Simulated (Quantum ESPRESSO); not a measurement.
**Bands by layer and vacuum level of bilayer T-CdBr2**

Aim: the bands that angle-resolved photoemission would see on bilayer T-CdBr2, and the vacuum level. Spin–orbit coupling is left out of the bands unless a step names it.

Main program and level: Quantum ESPRESSO 7.5; DFT, PBEsol, plane waves, ultrasoft GBRV pseudopotentials, scalar-relativistic.

**1. The structure**

The cell holds 6 atoms: 4 Br and 2 Cd. Cell: a = 3.950 Å, b = 3.950 Å, c = 24.335 Å, α = 90.0°, β = 90.0°, γ = 120.0°. It derives from CdBr2. How the cell was made: sheets cut from a layered crystal; 2 sheets. Regions: L1, 1 atom (1 Br); L2, 1 atom (1 Cd); L3, 1 atom (1 Br); rest, 3 atoms (2 Br and 1 Cd). Vacuum lies along c.

**2. Relaxation**

Levels and vacuum steps follow bond lengths, so the atoms are relaxed first. A dispersion term is on, which sets the spacing of the sheets.

Input file relax.in:

```
&control
  calculation = 'relax'
  prefix = 'pes'
  outdir = './tmp'
  pseudo_dir = './pp'
  tprnfor = .true.
  nstep = 45
  forc_conv_thr = 0.00117
/
&system
  ibrav = 0
  nat = 6
  ntyp = 2
  ecutwfc = 40.0
  ecutrho = 200.0
  occupations = 'smearing'
  nbnd = 34
  smearing = 'fd'
  degauss = 0.00147
  vdw_corr = 'dft-d3'
  dftd3_version = 4
/
&electrons
  conv_thr = 3.6e-08
  mixing_beta = 0.3
  electron_maxstep = 120
  mixing_mode = 'local-TF'
/
&ions
/
ATOMIC_SPECIES
Br 79.9040 br_pbesol_v1.4.uspp.F.UPF
Cd 112.4140 cd_pbesol_v1.uspp.F.UPF
CELL_PARAMETERS angstrom
 3.950000000 0.000000000 0.000000000
 -1.975000000 3.420800345 0.000000000
 0.000000000 0.000000000 24.335000000
ATOMIC_POSITIONS crystal
Br 0.000000000 0.000000000 0.691801931
Cd 0.333333333 0.666666667 0.627867954
Br 0.666666667 0.333333333 0.563933977
Br 0.333333333 0.666666667 0.436066023
Cd 0.666666667 0.333333333 0.372132046
Br 0.000000000 0.000000000 0.308198069
K_POINTS automatic
6 6 1 0 0 0
```

On the command line:

```
OMP_NUM_THREADS=1 mpirun -n 4 pw.x -nk 4 -in relax.in > relax.out
```

The log of the run:

```text
Program PWSCF v.7.5 starts

     This program is part of the open-source Quantum ESPRESSO suite
     for quantum simulation of materials; please cite
         "P. Giannozzi et al., J. Phys.:Condens. Matter 21 395502 (2009);
         "P. Giannozzi et al., J. Phys.:Condens. Matter 29 465901 (2017);
         "P. Giannozzi et al., J. Chem. Phys. 152 154105 (2020);
          URL
     in publications or presentations arising from this work. More details at

     Parallel version (MPI & OpenMP), running on       4 processor cores
     Number of MPI processes:                 4
     Threads/MPI process:                     1

     MPI processes distributed on     1 nodes
     127446 MiB available memory on the printing compute node when the environment starts

     Current dimensions of program PWSCF are:
     Max number of different atomic species (ntypx) = 10
     Max number of k-points (npk) =  40000
     Max angular momentum in pseudopotentials (lmaxx) =  4
     Message from routine setup:
     using ibrav=0 with symmetry is DISCOURAGED, use correct ibrav instead

     K-points division:     npool     =       4
     Subspace diagonalization in iterative solution of the eigenvalue problem:
     a serial algorithm will be used

     G-vector sticks info
     --------------------
     sticks:   dense  smooth     PW     G-vecs:    dense   smooth      PW
     Sum         769     613    187               106059    75569   12215

     Using Slab Decomposition

     bravais-lattice index     =            0
     lattice parameter (alat)  =       7.4644  a.u.
     unit-cell volume          =    2218.9769 (a.u.)^3
     number of atoms/cell      =            6
     number of atomic types    =            2
     number of electrons       =        52.00
     number of Kohn-Sham states=           34
     kinetic-energy cutoff     =      40.0000  Ry
     charge density cutoff     =     200.0000  Ry
     scf convergence threshold =      3.6E-08
     mixing beta               =       0.3000
     number of iterations used =            8  local-TF  mixing
     energy convergence thresh.=      1.0E-04
     force convergence thresh. =      1.2E-03
     Exchange-correlation= SLA  PW   PSX  PSC
                           (   1   4  10   8   0   0   0)
     nstep                     =           45

     celldm(1)=   7.464418  celldm(2)=   0.000000  celldm(3)=   0.000000
     celldm(4)=   0.000000  celldm(5)=   0.000000  celldm(6)=   0.000000

     crystal axes: (cart. coord. in units of alat)
               a(1) = (   1.000000   0.000000   0.000000 )
               a(2) = (  -0.500000   0.866025   0.000000 )
               a(3) = (   0.000000   0.000000   6.160759 )

     reciprocal axes: (cart. coord. in units 2 pi/alat)
               b(1) = (  1.000000  0.577350 -0.000000 )
               b(2) = (  0.000000  1.154701  0.000000 )
               b(3) = (  0.000000 -0.000000  0.162318 )

     PseudoPot. # 1 for Br read from file:
     ./pp/br_pbesol_v1.4.uspp.F.UPF
     Pseudo is Ultrasoft + core correction, Zval =  7.0
     Generated by new atomic code, or converted to UPF format
     Using radial grid of  879 points,  6 beta functions with:
                l(1) =   0
                l(2) =   0
                l(3) =   1
                l(4) =   1
                l(5) =   2
                l(6) =   2
     Q(r) pseudized with  8 coefficients,  rinner =    1.200   1.200   1.200
                                                       1.200   1.200

     PseudoPot. # 2 for Cd read from file:
     ./pp/cd_pbesol_v1.uspp.F.UPF
     Pseudo is Ultrasoft + core correction, Zval = 12.0
     Generated by new atomic code, or converted to UPF format
     Using radial grid of  889 points,  6 beta functions with:
                l(1) =   0
                l(2) =   0
                l(3) =   1
                l(4) =   1
                l(5) =   2
                l(6) =   2
     Q(r) pseudized with  6 coefficients,  rinner =    1.000   1.000   1.000
                                                       1.000   1.000

     atomic species   valence    mass     pseudopotential
     Br                7.00    79.90400     Br( 1.00)
     Cd               12.00   112.41400     Cd( 1.00)

     12 Sym. Ops., with inversion, found

   Cartesian axes

     site n.     atom                  positions (alat units)
         1        Br     tau(   1) = (   0.0000000   0.0000000   4.2620253  )
         2        Cd     tau(   2) = (  -0.0000000   0.5773503   3.8681435  )
         3        Br     tau(   3) = (   0.5000000   0.2886751   3.4742616  )
         4        Br     tau(   4) = (  -0.0000000   0.5773503   2.6864979  )
         5        Cd     tau(   5) = (   0.5000000   0.2886751   2.2926160  )
         6        Br     tau(   6) = (   0.0000000   0.0000000   1.8987342  )

     --------------------------------------------
     DFT-D3 Dispersion Correction (3-body terms):
     --------------------------------------------
       Reference C6 values for interpolation:

         atom   Coordination number   C6
         Br         0.000           334.26
         Br         0.997           338.48
         Cd         0.000           936.38
         Cd         1.954           526.90

       Values used:

         atom   Coordination number  R0_AB[au]  C6      C8
         Br         2.997            3.181    338.47  21401.43
         Cd         5.878            3.271    526.90  49267.81
         Br         3.106            3.181    338.47  21401.43
         Br         3.106            3.181    338.47  21401.43
         Cd         5.878            3.271    526.90  49267.81
         Br         2.997            3.181    338.47  21401.43

         Molecular C6 ( Ry / a.u.^6 ) =     14230.67

     number of k points=     7  Fermi-Dirac smearing, width (Ry)=  0.0015
                       cart. coord. in units 2pi/alat
        k(    1) = (   0.0000000   0.0000000   0.0000000), wk =   0.0555556
        k(    2) = (   0.0000000   0.1924501   0.0000000), wk =   0.3333333
        k(    3) = (   0.0000000   0.3849002   0.0000000), wk =   0.3333333
        k(    4) = (   0.0000000  -0.5773503   0.0000000), wk =   0.1666667
        k(    5) = (   0.1666667   0.2886751   0.0000000), wk =   0.3333333
        k(    6) = (   0.1666667   0.4811252   0.0000000), wk =   0.6666667
        k(    7) = (   0.3333333   0.5773503   0.0000000), wk =   0.1111111

     Dense  grid:   106059 G-vectors     FFT dimensions: (  36,  36, 216)

     Smooth grid:    75569 G-vectors     FFT dimensions: (  32,  32, 192)

     Estimated max dynamical RAM per process >     179.10 MB

[...]
atom    6 type  1   force =     0.00000000    0.00000000   -0.00040620

     Total force =     0.002254     Total SCF correction =     0.000051
     Energy error            =      1.3E-05 Ry
     Gradient error          =      1.3E-03 Ry/Bohr

     number of scf cycles    =   4
     number of bfgs steps    =   3

     energy             old  =    -391.4761037440 Ry
     energy             new  =    -391.4761168503 Ry

     CASE: energy            _new < energy            _old

     new trust radius        =       0.0040857867 bohr
     new conv_thr            =       0.0000000004 Ry

ATOMIC_POSITIONS (crystal)
[...]
Cd               0.6666666670        0.3333333330        0.3722980109
Br               0.0000000000        0.0000000000        0.3080707963

     XML data file
     NEW-OLD atomic charge density approx. for the potential

     Check: negative core charge=   -0.000001

[...]
per-process dynamical memory:   100.2 Mb

     Self-consistent Calculation

[...]
Threshold (ethr) on eigenvalues was too large:
     Diagonalizing with lowered threshold

[...]
total energy              =    -391.47613089 Ry
[...]
iteration #  5     ecut=    40.00 Ry     beta= 0.30
     Davidson diagonalization with overlap
     ethr =  1.78E-10,  avg # of iterations =  7.1

[...]
total cpu time spent up to now is      306.4 secs

     total energy              =    -391.47613094 Ry
     estimated scf accuracy    <       0.00000005 Ry

     iteration #  6     ecut=    40.00 Ry     beta= 0.30
     Davidson diagonalization with overlap
     ethr =  9.95E-11,  avg # of iterations =  2.0

     negative rho (up, down):  4.852E-02 0.000E+00

     total cpu time spent up to now is      312.3 secs

     total energy              =    -391.47613094 Ry
     estimated scf accuracy    <       0.00000001 Ry

     iteration #  7     ecut=    40.00 Ry     beta= 0.30
     Davidson diagonalization with overlap
     ethr =  2.62E-11,  avg # of iterations =  5.3

     negative rho (up, down):  4.852E-02 0.000E+00

     total cpu time spent up to now is      319.1 secs

     total energy              =    -391.47613094 Ry
     estimated scf accuracy    <       0.00000001 Ry

     iteration #  8     ecut=    40.00 Ry     beta= 0.30
     Davidson diagonalization with overlap
     ethr =  2.46E-11,  avg # of iterations =  2.0

     negative rho (up, down):  4.852E-02 0.000E+00

     total cpu time spent up to now is      324.1 secs

     total energy              =    -391.47613094 Ry
     estimated scf accuracy    <          3.9E-09 Ry

     iteration #  9     ecut=    40.00 Ry     beta= 0.30
     Davidson diagonalization with overlap
     ethr =  7.50E-12,  avg # of iterations =  3.7

     negative rho (up, down):  4.853E-02 0.000E+00

     total cpu time spent up to now is      330.2 secs

     total energy              =    -391.47613094 Ry
     estimated scf accuracy    <          3.4E-09 Ry

     iteration # 10     ecut=    40.00 Ry     beta= 0.30
     Davidson diagonalization with overlap
     ethr =  6.45E-12,  avg # of iterations =  6.3

     negative rho (up, down):  4.853E-02 0.000E+00

     total cpu time spent up to now is      336.8 secs

     total energy              =    -391.47613094 Ry
     estimated scf accuracy    <          2.0E-09 Ry

     iteration # 11     ecut=    40.00 Ry     beta= 0.30
     Davidson diagonalization with overlap
     ethr =  3.79E-12,  avg # of iterations =  2.0

     negative rho (up, down):  4.853E-02 0.000E+00

     total cpu time spent up to now is      341.8 secs

     total energy              =    -391.47613094 Ry
     estimated scf accuracy    <          1.6E-09 Ry

     iteration # 12     ecut=    40.00 Ry     beta= 0.30
     Davidson diagonalization with overlap
     ethr =  3.15E-12,  avg # of iterations =  2.0

     negative rho (up, down):  4.853E-02 0.000E+00

     total cpu time spent up to now is      345.3 secs

     End of self-consistent calculation

          k = 0.0000 0.0000 0.0000 (  9483 PWs)   bands (ev):

[...]
6.0900   6.4275

          k = 0.0000 0.1925 0.0000 (  9533 PWs)   bands (ev):

[...]
5.6517   6.1045

          k = 0.0000 0.3849 0.0000 (  9509 PWs)   bands (ev):

[...]
6.6365   6.7045

          k = 0.0000-0.5774 0.0000 (  9426 PWs)   bands (ev):

[...]
6.6226   6.7409

          k = 0.1667 0.2887 0.0000 (  9497 PWs)   bands (ev):

[...]
6.1289   6.3063

          k = 0.1667 0.4811 0.0000 (  9438 PWs)   bands (ev):

   -14.9834 -14.9346 -14.8836 -14.8661  -8.4379  -8.4322  -8.3605  -8.3579
    -8.2504  -8.2337  -8.1743  -8.1687  -8.1260  -8.1210  -5.2756  -5.1406
    -4.3615  -4.2008  -3.5689  -3.4683  -3.1984  -3.0015  -2.3078  -2.0668
    -2.0142  -1.7520   2.4843   2.7489   4.9199   5.3141   5.9398   6.3121
     6.5292   7.0093

          k = 0.3333 0.5774 0.0000 (  9420 PWs)   bands (ev):

   -14.8974 -14.8974 -14.8584 -14.8584  -8.3388  -8.3315  -8.3313  -8.3313
    -8.2099  -8.2099  -8.2081  -8.2080  -8.1744  -8.1744  -5.1966  -5.1966
    -4.0515  -3.9876  -3.9876  -3.8569  -3.6098  -3.6098  -2.2028  -2.1062
    -2.1062  -2.0089   2.8281   2.8281   5.4070   5.7358   5.7358   6.1043
     7.5058   7.5058

     the Fermi energy is    -1.0698 ev

!    total energy              =    -391.47613093 Ry
     estimated scf accuracy    <          2.9E-10 Ry
     smearing contrib. (-TS)   =      -0.00000000 Ry
     internal energy E=F+TS    =    -391.47613093 Ry

     The total energy is F=E-TS. E is the sum of the following terms:
     one-electron contribution =   -1584.78064194 Ry
     hartree contribution      =     815.78896369 Ry
     xc contribution           =    -156.86986752 Ry
     ewald contribution        =     534.47181128 Ry
     DFT-D3 Dispersion         =      -0.08639644 Ry

     convergence has been achieved in  12 iterations

     negative rho (up, down):  4.853E-02 0.000E+00

     Forces acting on atoms (cartesian axes, Ry/au):

     atom    1 type  1   force =     0.00000000    0.00000000   -0.00008008
     atom    2 type  2   force =    -0.00000000    0.00000000   -0.00056193
     atom    3 type  1   force =     0.00000000    0.00000000   -0.00106544
     atom    4 type  1   force =     0.00000000    0.00000000    0.00106544
     atom    5 type  2   force =     0.00000000   -0.00000000    0.00056193
     atom    6 type  1   force =     0.00000000    0.00000000    0.00008008

     Total force =     0.001707     Total SCF correction =     0.000098
     Energy error            =      1.4E-05 Ry
     Gradient error          =      1.1E-03 Ry/Bohr

     bfgs converged in   5 scf cycles and   4 bfgs steps
     (criteria: energy <  1.0E-04 Ry, force <  1.2E-03 Ry/Bohr)

     End of BFGS Geometry Optimization

     Final energy             =    -391.4761309324 Ry

     File ./tmp/pes.bfgs deleted, as requested
Begin final coordinates

ATOMIC_POSITIONS (crystal)
Br               0.0000000000        0.0000000000        0.6919292037
Cd               0.3333333330        0.6666666670        0.6277019891
Br               0.6666666670        0.3333333330        0.5637105119
Br               0.3333333330        0.6666666670        0.4362894881
Cd               0.6666666670        0.3333333330        0.3722980109
Br               0.0000000000        0.0000000000        0.3080707963
End final coordinates

     XML data file, charge density, pseudopotentials, collected wavefunctions

     Called by init_run:

     Called by electrons:

     Called by c_bands:

     Called by *egterg:

     Called by h_psi:
                                        0.00s GPU  (     655 calls)

     General routines

     Parallel routines

=------------------------------------------------------------------------------=
   JOB DONE.
=------------------------------------------------------------------------------=
```

Wall time 5.8 min (4 MPI ranks of Intel Xeon at 2.50GHz (Skylake/Cascade Lake), shared host).

Step by step:

| step | energy less that of the first step (eV) | largest force (eV/Å) |
| --- | --- | --- |
| 1 | 0.0000 | 0.0424 |
| 2 | -0.0002 | 0.0429 |
| 3 | -0.0003 | 0.0385 |
| 4 | -0.0005 | 0.0340 |
| 5 | -0.0007 | 0.0274 |

Numbers from this step:

| Item | Value |
| --- | --- |
| free energy | -5326.3041 eV |
| Fermi energy | -1.070 eV |
| gap on the k-mesh | 3.042 eV |

First to last step the energy falls by 0.001 eV; the largest move, 0.005 Å, is that of Br3 and 1 other atom alike.

(Part 1 of 3 ends here.)

[Logs are printed without paths, hosts, clocks, repeated set-up lines and the standing remarks that a program may print on its own settings, such as how far it seeks lower states.]

[Hosts, paths, dates, database ids (printed as entryN), source tags and the programs' standing remarks are cut or masked in the printed files.]

[Maps of the electrostatic potential energy from the unnamed code leave out the sawtooth potential of an applied field or a dipole correction, so their vacuum need not be flat; work functions include it.]
